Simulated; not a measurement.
## Liquid aqueous ZnCl2 at 298 K (333 atoms): cheaper and dearer calculations compared

Aim: see how far forces, energy, pressure and gap of liquid aqueous ZnCl2 at 298 K (333 atoms) move when the settings change, and what each change costs. A setting counts as converged where the r.m.s. difference of forces stays under 1 % of the r.m.s. force.

Calculated with an electronic-structure code; Kohn-Sham DFT, PBE, PAW (set soft_2), plane waves.

### 1. Set-up

The cell holds 333 atoms: 109 O, 218 H, 2 Zn and 4 Cl. Cell: a = 14.933 Å, b = 14.933 Å, c = 14.933 Å, α = 90.0°, β = 90.0°, γ = 90.0°. 109 H2O, 2 Zn2+, 4 Cl- placed at random, at 1.11 g/cm³; overlaps pushed apart, then 10 ps at 398 K with divalent ions of Li, Roberts, Chakravorty and Merz (J. Chem. Theory Comput. 9, 2733 (2013)); Joung-Cheatham ions (J. Phys. Chem. B 112, 9020 (2008)); SPC/E water (Berendsen, Grigera and Straatsma, J. Phys. Chem. 91, 6269 (1987)). Snapshot after 20 ps at 298 K and fixed volume.

Before any run, some limits are plain. The network of contacts between molecules at the start is that of the classical potential that made the cell, and needn't be the one that DFT or experiment would give. The functional has no dispersion term, which matters for the binding between molecules or layers. The density was typed from a rule of thumb and may lie off the real one at this temperature. Only the Γ point is sampled in the main run, in a cell whose shortest periodic width is 15 Å.

### 2. Plane-wave single point

The first run fixes the reference, at a cutoff of 420 eV.

Contents of input.yaml:

```yaml
crystal:
  lattice:
    - [14.93349, 0.0, 0.0]
    - [0.0, 14.93349, 0.0]
    - [0.0, 0.0, 14.93349]
  atoms:
    - { symbol: O, position: [0.10353, 0.74222, 0.36042] }
    - { symbol: H, position: [0.03941, 0.7235, 0.36516] }
    - { symbol: H, position: [0.11347, 0.7973, 0.39717] }
    - { symbol: O, position: [0.60322, 0.80149, 0.63787] }
    - { symbol: H, position: [0.58224, 0.78223, 0.57726] }
    - { symbol: H, position: [0.65546, 0.84286, 0.6313] }
    - { symbol: O, position: [0.97119, 0.84561, 0.034] }
    - { symbol: H, position: [0.95474, 0.82556, 0.09574] }
    - { symbol: H, position: [0.99115, 0.79282, 0.99796] }
    - { symbol: O, position: [0.02788, 0.00389, 0.99847] }
    - { symbol: H, position: [0.9949, 0.94938, 0.01912] }
    - { symbol: H, position: [0.08094, 0.98541, 0.96204] }
    - { symbol: O, position: [0.72744, 0.15311, 0.82446] }
    - { symbol: H, position: [0.77892, 0.14678, 0.86682] }
    - { symbol: H, position: [0.75055, 0.15786, 0.76179] }
    - { symbol: O, position: [0.32404, 0.7849, 0.83818] }
    - { symbol: H, position: [0.38631, 0.78287, 0.86273] }
    - { symbol: H, position: [0.31312, 0.73063, 0.8005] }
    - { symbol: O, position: [0.49629, 0.25772, 0.13919] }
    - { symbol: H, position: [0.45695, 0.20754, 0.15966] }
    - { symbol: H, position: [0.4653, 0.31613, 0.14983] }
    - { symbol: O, position: [0.67511, 0.99084, 0.46394] }
    - { symbol: H, position: [0.72229, 0.97991, 0.4177] }
    - { symbol: H, position: [0.63144, 0.94008, 0.46371] }
    - { symbol: O, position: [0.22784, 0.99727, 0.59062] }
    - { symbol: H, position: [0.23141, 0.04635, 0.63604] }
    - { symbol: H, position: [0.25739, 0.94227, 0.61482] }
    - { symbol: O, position: [0.29458, 0.4019, 0.37817] }
    - { symbol: H, position: [0.33788, 0.4484, 0.35704] }
    - { symbol: H, position: [0.25747, 0.38086, 0.32656] }
    - { symbol: O, position: [0.32075, 0.86404, 0.66066] }
    - { symbol: H, position: [0.33012, 0.8161, 0.61485] }
    [... 295 atom lines left out ...]
    - { symbol: Zn, position: [0.71418, 0.42281, 0.8063] }
    - { symbol: Zn, position: [0.78609, 0.20793, 0.21225] }
    - { symbol: Cl, position: [0.97104, 0.30117, 0.9504] }
    - { symbol: Cl, position: [0.85071, 0.47329, 0.40494] }
    - { symbol: Cl, position: [0.5807, 0.80064, 0.43451] }
    - { symbol: Cl, position: [0.83533, 0.97833, 0.33079] }
kpoints:
  mp_grid: { grid: [1, 1, 1] }
hamiltonian:
  xc: pbe
scf:
  occupations: { method: fixed }
output:
  forces: true
  stress: true
  populations: true
  dos:
    method: { smearing: { sigma: 0.1 } }
    de: 0.1
    projected: { site_lists: { Cl: [Cl], H: [H], O: [O], Zn: [Zn] } }
  eigenvalues: true
  write_density: true
  write_potential: true
  volumetric_format: npy
  elf: true
```

Launch:

```sh
> dft run input.yaml --threads 16 --pin off --max-ram 31232MiB --backend cpu --events-out ev --progress --plain --runs-dir out
```

Numbers of over 12 decimals in the logs are rounded to 6 here.

What it wrote:

```text
Engine: dft, aarch64-unknown-linux-gnu
Pseudopotentials: kind: paw
Pseudopotential: O, paw, valence charge 6, recommended cutoff 420 eV (normal), O.paw
Pseudopotential: H, paw, valence charge 1, recommended cutoff 420 eV (normal), H.paw
Pseudopotential: Zn, paw, valence charge 12, recommended cutoff 420 eV (normal), Zn.paw
Pseudopotential: Cl, paw, valence charge 7, recommended cutoff 420 eV (normal), Cl.paw
[... 5 lines on functional and potentials left out ...]
Crystal: 333 atoms, lattice volume = 3330.305 Å³
Basis set: ecut = 420 eV, 65117 PW (Γ), exchange–correlation on 200×200×200 points (8 copies of the dense FFT grid, shifted against one another)
Bands: 795, of which v1, the nominal top of the filled ones, is band 462 counted from 1 (461 counted from 0)
Symmetry: 1 space group operations
Space group: P1 (ITA 1), of the structure as read, at distance tolerance 1.5e-4 Å
k-points: 1
[... 9 lines on functional and potentials left out ...]
Initial density: superposition of atomic densities (neutral atoms: chi_scale 0, normalization atom), corrected by the library's trained network
Initial wavefunctions: pseudopotential atomic-orbital guess
Functional: x = pbe(κ = 0.804, μ = 0.219515), c = pbe(β = 0.066725)
SCF iter   1: F=—  HF=-76315.753121 eV  |F-HF|=—  |Δ(HF+E_count)|=         —  Δρ=2.99e-3  dr2=4.46e-1  ethr=1.77e-3  ⟨swp⟩=4.0  Hψ=2718  notcnv=0  defer=327
preconditioner: auto → Resta (q_TF=auto, 2.203 Å⁻¹)  ε∞=2.2  [insulator: Δε(μ)=3.812 eV  Ē_g=17.546 eV  n_scr=618 (ndim 8)  ℏωp=19.6 eV  f_vac=0.261  ε∞_Penn≈2.2]
SCF iter   2: F=—  HF=-76315.569458 eV  |F-HF|=—  |Δ(HF+E_count)|=   1.84e-1  Δρ=1.51e-3  dr2=1.04e-1  ethr=4.82e-5  ⟨swp⟩=2.0  Hψ=1153  notcnv=0  defer=331
SCF iter   3: F=—  HF=-76315.497684 eV  |F-HF|=—  |Δ(HF+E_count)|=   7.18e-2  Δρ=7.62e-4  dr2=2.75e-2  ethr=1.12e-5  ⟨swp⟩=3.0  Hψ=934  notcnv=0  defer=331
SCF iter   4: F=—  HF=-76315.488156 eV  |F-HF|=—  |Δ(HF+E_count)|=   9.53e-3  Δρ=2.37e-4  dr2=2.05e-3  ethr=2.97e-6  ⟨swp⟩=3.0  Hψ=932  notcnv=0  defer=331
SCF iter   5: F=—  HF=-76315.488047 eV  |F-HF|=—  |Δ(HF+E_count)|=   1.08e-4  Δρ=1.36e-4  dr2=4.48e-4  ethr=2.22e-7  ⟨swp⟩=2.0  Hψ=1156  notcnv=0  defer=331
SCF iter   6: F=—  HF=-76315.487897 eV  |F-HF|=—  |Δ(HF+E_count)|=   1.50e-4  Δρ=3.82e-5  dr2=3.81e-5  ethr=4.85e-8  ⟨swp⟩=3.0  Hψ=971  notcnv=0  defer=326
SCF iter   7: F=—  HF=-76315.482847 eV  |F-HF|=—  |Δ(HF+E_count)|=   5.05e-3  Δρ=1.45e-5  dr2=5.72e-6  ethr=4.13e-9  ⟨swp⟩=3.0  Hψ=971  notcnv=0  defer=326
SCF iter   8: F=—  HF=-76315.482849 eV  |F-HF|=—  |Δ(HF+E_count)|=   2.35e-6  Δρ=6.25e-6  dr2=1.11e-6  ethr=6.19e-10  ⟨swp⟩=3.0  Hψ=919  notcnv=0  defer=326
SCF iter   9: F=-76315.482849 eV  HF=-76315.482849 eV  |F-HF|=3.67e-9  |Δ(HF+E_count)|=   7.37e-8  Δρ=1.65e-6  dr2=7.69e-8  ethr=1.08e-11  ⟨swp⟩=19.0  Hψ=8153  notcnv=0
SCF 1 converged in 9 iterations: F = -76315.482849 eV  dr2 = 7.69e-8
  greatest PAW one-centre occupation: 0.994 electrons in one spin orbital (limit 2), on the Zn atom at site 328 (counted from 0), in its partial waves of l = 2
WARN: The input density's exchange-correlation potential varies sharply where the density is thin. Do not read a vacuum level from v_tot or v_xc, or from such a field of the output density. On a cell that repeats whose density bears no net charge and no dipole along the vacuum's axis use v_es (v_loc + v_h of the components); [...]
SCF converged after 9 iterations
Free energy (F): -76315.482849 eV
Harris-Foulkes:  -76315.482849 eV  (|F-HF|=3.67e-9)
Internal energy: -76315.482849 eV  (E = F + TS)
E sigma→0 (E₀):  -76315.482849 eV
Fermi energy:    -1.486635 eV
--- Per-component energies (eV) ---
  E_band       = -8482.751151
  E_kinetic    = 22924.608016
  E_local      = -79563.001540  (includes V_loc(G=0)·N_el)
  E_nonlocal   = 6972.690382
  E_hartree    = 29663.892479
  E_xc         = -10593.606616
  E_vxc        = -13233.254093  (∫ρ·V_xc dr)
  E_paw        = -23714.225226  (= ΣΔE_a)
  E_vpaw       = -4911.611696  (= ΣTr[D̂ρ^β])
  E_aug_tail   = 0.020345  (compensation charges beyond the density's cutoff)
  E_ewald      = -22005.860689
  E_smearing   = -0.000000  (= −TS)
  E_closure    = -0.000000  (closes the sum)
  Σ components = -76315.482849   (vs F -76315.482849, Δ=0.00e0)
--- Forces (eV/Å), atoms counted from 1 ---
  atom   1  O     -0.67137146    -0.18449106     0.22084727
  atom   2  H      0.91037712     0.49435863     0.17110241
  atom   3  H     -0.19342936    -0.65852432    -0.13446978
  atom   4  O     -0.33188557     0.02477039    -1.00651432
  atom   5  H      0.83772502     0.32903399     0.52841234
  atom   6  H     -0.06413327    -0.42959623     0.16661950
  atom   7  O     -0.57562271    -0.61312407     0.47393283
  atom   8  H      0.23522257    -0.12700768    -0.98277693
  atom   9  H      0.05171271    -0.01043819     0.77853946
  atom  10  O      0.32713678     0.74345767    -0.50989286
  atom  11  H      0.84407178    -0.26146588    -0.35453060
  atom  12  H     -1.10762362     0.02695970     0.65386704
  atom  13  O      0.05757526     0.09093414    -0.41766753
  atom  14  H     -0.59550834     0.01798178    -0.91425208
[...]
atom 332  Cl    -0.11670293    -0.21498884    -0.34033026
  atom 333  Cl    -0.09099118    -1.18074491     0.17347839
  max |Σ_I F_I| component: 1.08e-4 eV/Å
--- Stress (GPa, compression-positive) ---
       -1.160932       0.015640       0.036803
        0.015640      -1.291231      -0.231826
        0.036804      -0.231826      -1.034785
  P = ⅓ Tr σ = -1.1623 GPa (-11.623 kbar)
--- Band table (eV) ---
  k-point 0: bands = ["-22.5120", "-22.1135", "-21.8284", "-21.7951", [... 779 levels ...], "11.4202", "11.4384", "11.4691", "11.4884", "11.5023", "11.5177", "11.5301", "11.5585", "11.5692", "11.5834", "11.6054", "11.6212"]
--- Löwdin populations: 333 sites ---
  site symbol       q [e]
     0      O      6.6602
     1      H      0.5946
     2      H      0.6153
[...]
332     Cl      7.4293
  spilling = 0.010573 (of n_electrons = 924.000000)
```

Run time: 58 s. Hardware: 16 threads of Arm Neoverse V1, shared host; peak memory 6.3 GiB; 14 min of CPU time.

The program notes that the exchange-correlation potential is rough where the density is thin.

Numbers from this run:

| Property | Result |
| --- | --- |
| free energy | -76315.4828 eV |
| free energy per atom | -229.1756 eV/atom |
| SCF cycles | 9 |
| pressure | -1.162 GPa |
| r.m.s. force component | 0.578 eV/Å |
| longest force | 3.642 eV/Å |
| Fermi energy | -1.487 eV |
| gap (highest filled to lowest empty level) | 3.552 eV |
| spilling of the projection | 0.01057 |

The r.m.s. force component of 0.58 eV/Å and the pressure of -1.2 GPa set the scale for the differences below.

### 3. Functional r2SCAN (500 eV)

The meta-GGA r2SCAN uses the kinetic energy density as well as the density and its gradient. Besides, the cutoff goes from 420 to 500 eV.

This step: Kohn-Sham DFT, r2SCAN, PAW (set soft_2), plane waves.

input.yaml, the sections that differ from step 2:

```yaml
hamiltonian:
  xc: r2scan
output:
  forces: true
  stress: true
  populations: intrinsic
  dos:
    method: { smearing: { sigma: 0.08 } }
    de: 0.1
    projected: { site_lists: { Cl: [Cl], H: [H], O: [O], Zn: [Zn] } }
  eigenvalues: true
# crystal, kpoints, scf: as in step 2
```

What it wrote:

```text
[...]
Crystal: 333 atoms, lattice volume = 3330.305 Å³
Basis set: ecut = 500 eV, 84727 PW (Γ), exchange–correlation on 480×480×480 points (64 copies of the dense FFT grid, shifted against one another)
Bands: 795, of which v1, the nominal top of the filled ones, is band 462 counted from 1 (461 counted from 0)
Symmetry: 1 space group operations
[...]
k-points: 1
[...]
SCF iter   1: F=—  HF=-76480.894889 eV  |F-HF|=—  |Δ(HF+E_count)|=         —  Δρ=6.16e-3  dr2=1.23e0  dr2_τ=1.41e1  ethr=1.77e-3  ⟨swp⟩=5.0  Hψ=2824  notcnv=0  defer=330
[...]
SCF iter   9: F=—  HF=-76475.900777 eV  |F-HF|=—  |Δ(HF+E_count)|=   3.16e-6  Δρ=2.98e-6  dr2=2.46e-7  dr2_τ=1.69e-8  ethr=1.65e-10  ⟨swp⟩=3.0  Hψ=922  notcnv=0  defer=326
SCF iter  10: F=-76475.900778 eV  HF=-76475.900778 eV  |F-HF|=6.57e-8  |Δ(HF+E_count)|=   2.60e-7  Δρ=1.34e-6  dr2=5.13e-8  dr2_τ=2.65e-9  ethr=1.08e-11  ⟨swp⟩=17.0  Hψ=6149  notcnv=0
SCF 1 converged in 10 iterations: F = -76475.900778 eV  dr2 = 5.13e-8
[...]
SCF converged after 10 iterations
Free energy (F): -76475.900778 eV
[...]
Internal energy: -76475.900778 eV  (E = F + TS)
E sigma→0 (E₀):  -76475.900778 eV
Fermi energy:    -1.889181 eV
[...]
Σ components = -76475.900778   (vs F -76475.900778, Δ=0.00e0)
--- Forces (eV/Å), atoms counted from 1 ---
  atom   1  O     -0.97908054     0.09884340     0.51434642
  atom   2  H      1.30098688     0.63793857     0.14711198
  atom   3  H     -0.27859952    -1.02440077    -0.37958067
  atom   4  O     -0.09665141     0.14877850    -1.41824797
[...]
atom 333  Cl    -0.06010688    -1.20202587     0.18313025
  max |Σ_I F_I| component: 1.10e-4 eV/Å
--- Stress (GPa, compression-positive) ---
       -3.457607      -0.020544       0.098207
       -0.020543      -3.696003      -0.306437
        0.098206      -0.306437      -3.329915
  P = ⅓ Tr σ = -3.4945 GPa (-34.945 kbar)
--- Band table (eV) ---
[...]
--- intrinsic populations: 333 sites ---
  site symbol       q [e]
     0      O      6.7443
     1      H      0.5965
     2      H      0.6141
[...]
332     Cl      7.4698
  spilling = 0.000000 (of n_electrons = 924.000000)
```

It took 1.7 min on 16 threads; peak memory 13 GiB.

Forces differ from the reference by 261 meV/Å r.m.s., 45 % of their size; the pressure by -2.3 GPa and the gap by +0.52 eV. It took 1.7 min and 10 cycles; the reference's time can't be set against it, since the two runs asked for unlike analyses.

### 4. Spin polarised

Spin is switched on, but no starting moments are typed.

This step: Kohn-Sham DFT, PBE, PAW (set soft_2), plane waves.

input.yaml, the sections that differ from step 3:

```yaml
hamiltonian:
  xc: pbe
scf:
  occupations: { method: fixed }
  lower_state_search: "off"
output:
  forces: true
  stress: true
  populations: true
  dos:
    method: { smearing: { sigma: 0.15 } }
    de: 0.1
    projected: { site_lists: { Cl: [Cl], H: [H], O: [O], Zn: [Zn] } }
  eigenvalues: true
magnetization:
  spin_polarized: true
# crystal, kpoints: as in step 3
```

What it wrote:

```text
[...]
Crystal: 333 atoms, lattice volume = 3330.305 Å³
Basis set: ecut = 420 eV, 65117 PW (Γ), exchange–correlation on 200×200×200 points (8 copies of the dense FFT grid, shifted against one another)
Bands: 795, of which v1, the nominal top of the filled ones, is band 462 counted from 1 (461 counted from 0)
Symmetry: 1 space group operations
[...]
k-points: 1
[...]
SCF iter   1: F=—  HF=-76431.998542 eV  |F-HF|=—  |Δ(HF+E_count)|=         —  Δρ=5.65e-2 (↑5.65e-2 ↓5.65e-2)  dr2=3.84e2  dr2_m=0.00e0  M=0.000 μB ∫|m|=0.000 μB  β_m=0.30  ethr=3.10e-3  ⟨swp⟩=4.0  Hψ=2998  notcnv=0  defer=331
[...]
spin=Collinear: Resta preconditioning applied to the charge; magnetization (m = ρ↑ − ρ↓) channel mixes plain (no charge-response kernel on spin).
SCF iter   2: F=—  HF=-76336.861326 eV  |F-HF|=—  |Δ(HF+E_count)|=    9.51e1  Δρ=2.73e-2 (↑2.73e-2 ↓2.73e-2)  dr2=8.22e1  dr2_m=0.00e0  M=0.000 μB ∫|m|=0.000 μB  β_m=0.40  ethr=3.10e-3  ⟨swp⟩=3.0  Hψ=1386  notcnv=0  defer=326
SCF iter   3: F=—  HF=-76317.173335 eV  |F-HF|=—  |Δ(HF+E_count)|=    1.97e1  Δρ=1.28e-2 (↑1.28e-2 ↓1.28e-2)  dr2=1.02e1  dr2_m=0.00e0  M=0.000 μB ∫|m|=0.000 μB  β_m=0.63  ethr=3.10e-3  ⟨swp⟩=2.0  Hψ=1208  notcnv=0  defer=326
[...]
SCF iter  12: F=—  HF=-76315.482849 eV  |F-HF|=—  |Δ(HF+E_count)|=   1.59e-7  Δρ=1.32e-6 (↑1.32e-6 ↓1.32e-6)  dr2=1.56e-7  dr2_m=0.00e0  M=0.000 μB ∫|m|=0.000 μB  β_m=0.63  ethr=1.08e-11  ⟨swp⟩=16.0  Hψ=6241  notcnv=0
SCF iter  13: F=-76315.482849 eV  HF=-76315.482849 eV  |F-HF|=5.24e-10  |Δ(HF+E_count)|=   4.91e-8  Δρ=3.64e-7 (↑3.64e-7 ↓3.64e-7)  dr2=1.25e-8  dr2_m=0.00e0  M=0.000 μB ∫|m|=0.000 μB  ethr=1.08e-11  ⟨swp⟩=5.0  Hψ=2432  notcnv=0
SCF 1 converged in 13 iterations: F = -76315.482849 eV  dr2 = 1.25e-8
[...]
SCF converged after 13 iterations
Magnetization: 0.0000 μB (462.0000 up, 462.0000 down)
Absolute magnetization: 0.0000 μB (∫|ρ↑−ρ↓|)
[...]
Per-site moments (μB) at R_I (Å): [(0.0, 0.412456), (0.0, 0.412507), (0.0, 0.412456), (0.0, 0.412479), (0.0, 0.412526), (0.0, 0.412479), (0.0, 0.412498), (0.0, 0.412514), [...]
Free energy (F): -76315.482849 eV
[...]
Internal energy: -76315.482849 eV  (E = F + TS)
E sigma→0 (E₀):  -76315.482849 eV
Fermi energy:    -1.486676 eV
[...]
Σ components = -76315.482849   (vs F -76315.482849, Δ=0.00e0)
--- Forces (eV/Å), atoms counted from 1 ---
  atom   1  O     -0.67138112    -0.18449441     0.22084529
  atom   2  H      0.91038074     0.49436410     0.17110341
  atom   3  H     -0.19342877    -0.65852808    -0.13447413
  atom   4  O     -0.33189771     0.02476658    -1.00651913
[...]
atom 333  Cl    -0.09099240    -1.18074685     0.17348032
  max |Σ_I F_I| component: 4.14e-5 eV/Å
--- Stress (GPa, compression-positive) ---
       -1.160954       0.015641       0.036807
        0.015641      -1.291252      -0.231825
        0.036807      -0.231825      -1.034798
  P = ⅓ Tr σ = -1.1623 GPa (-11.623 kbar)
--- Band table (eV) ---
[...]
--- Löwdin populations: 333 sites ---
  site symbol       q [e]    m [muB]
     0      O      6.6602     0.0000
     1      H      0.5946     0.0000
     2      H      0.6153     0.0000
[...]
332     Cl      7.4293     0.0000
  spilling = 0.010573 (of n_electrons = 924.000000)
```

Elapsed: 73 s, on 16 threads; peak memory 7.2 GiB.

The program notes that spin was on with no starting moments.

Keys that differ from the reference: magnetization.spin_polarized = true and scf.lower_state_search = "off".

Forces differ from the reference by 0.009 meV/Å r.m.s., 0.0015 % of their size. The run ended on the unpolarised solution; from a start without moments that doesn't show that none is preferred.

Numbers from this run:

```
free energy                                      : -76315.4828 eV
free energy per atom                             : -229.1756 eV/atom
SCF cycles                                       : 13
pressure                                         : -1.162 GPa
r.m.s. force component                           : 0.578 eV/Å
longest force                                    : 3.642 eV/Å
Fermi energy                                     : -1.487 eV
gap (highest filled to lowest empty level) : 3.552 eV
spilling of the projection                       : 0.01057
```

Length of the force by element and coordination:

| element | coordination | atoms | mean length of the force (eV/Å) | spread | least | most |
| --- | --- | --- | --- | --- | --- | --- |
| Cl | all | 4 | 0.608 | 0.340 | 0.403 | 1.20 |
| H | all | 218 | 0.916 | 0.299 | 0.122 | 1.79 |
| O | all | 109 | 0.842 | 0.639 | 0.180 | 3.64 |
| O | 2 | 97 | 0.657 | 0.300 | 0.180 | 2.11 |
| O | 3 | 12 | 2.34 | 0.686 | 1.37 | 3.64 |
| Zn | all | 2 | 1.90 | 0.353 | 1.55 | 2.26 |

Löwdin charges by element and coordination (they lack the spilled electrons, 0.029 e an atom on average):

```csv
element,coordination,atoms,mean charge (e),spread,least,most
Cl,all,4,-0.486,0.0433,-0.548,-0.429
H,all,218,0.387,0.0132,0.345,0.418
O,all,109,-0.696,0.0307,-0.763,-0.628
O,2,97,-0.690,0.0269,-0.743,-0.628
O,3,12,-0.744,0.0099,-0.763,-0.728
Zn,all,2,1.56,0.003,1.55,1.56
```

Density of states as counts of states in windows of 1 eV (from the Fermi level), total and the larger projections:

```csv
from (eV),to (eV),total up,total down,O p,H s
-10,-9,0.9,0.9,1.2,0.5
-9,-8,14.3,14.3,19.3,8.4
-8,-7,57.3,57.3,78.8,33.3
-7,-6,37.8,37.8,52.7,21.0
-6,-5,8.4,8.4,10.9,1.6
-5,-4,33.9,33.9,52.5,6.4
-4,-3,44.2,44.2,67.3,5.4
-3,-2,48.4,48.4,76.3,2.3
-2,-1,73.9,73.9,133.5,1.0
-1,0,29.3,29.3,53.2,0.3
0,1,0.7,0.7,0.8,0.0
1,3,0.0,0.0,0.0,0.0
3,4,1.0,1.0,0.1,1.3
4,5,6.0,6.0,0.9,7.3
```

With fixed occupations the program's Fermi level is the highest filled level; weight inside the gap is the broadening of levels at its edges.

Between -22 and -10 eV lie 226 more states.

The levels nearest the highest filled one (over half full), pooled over k-points and spins:

| level less the highest filled one (eV) | occupation |
| --- | --- |
| -0.255 | 1 |
| -0.255 | 1 |
| -0.179 | 1 |
| -0.179 | 1 |
| 0 | 1 |
| 0 | 1 |
| 3.55 | 0 |
| 3.55 | 0 |
| 4.39 | 0 |
| 4.39 | 0 |
| 4.49 | 0 |
| 4.49 | 0 |

(Continued in part 2 of 3.)

[Logs are printed without paths, hosts, clocks, repeated set-up lines and the standing remarks that a program may print on its own settings, such as how far it seeks lower states.]

[Hosts, paths, dates, database ids (printed as entryN), source tags and the programs' standing remarks are cut or masked in the printed files.]
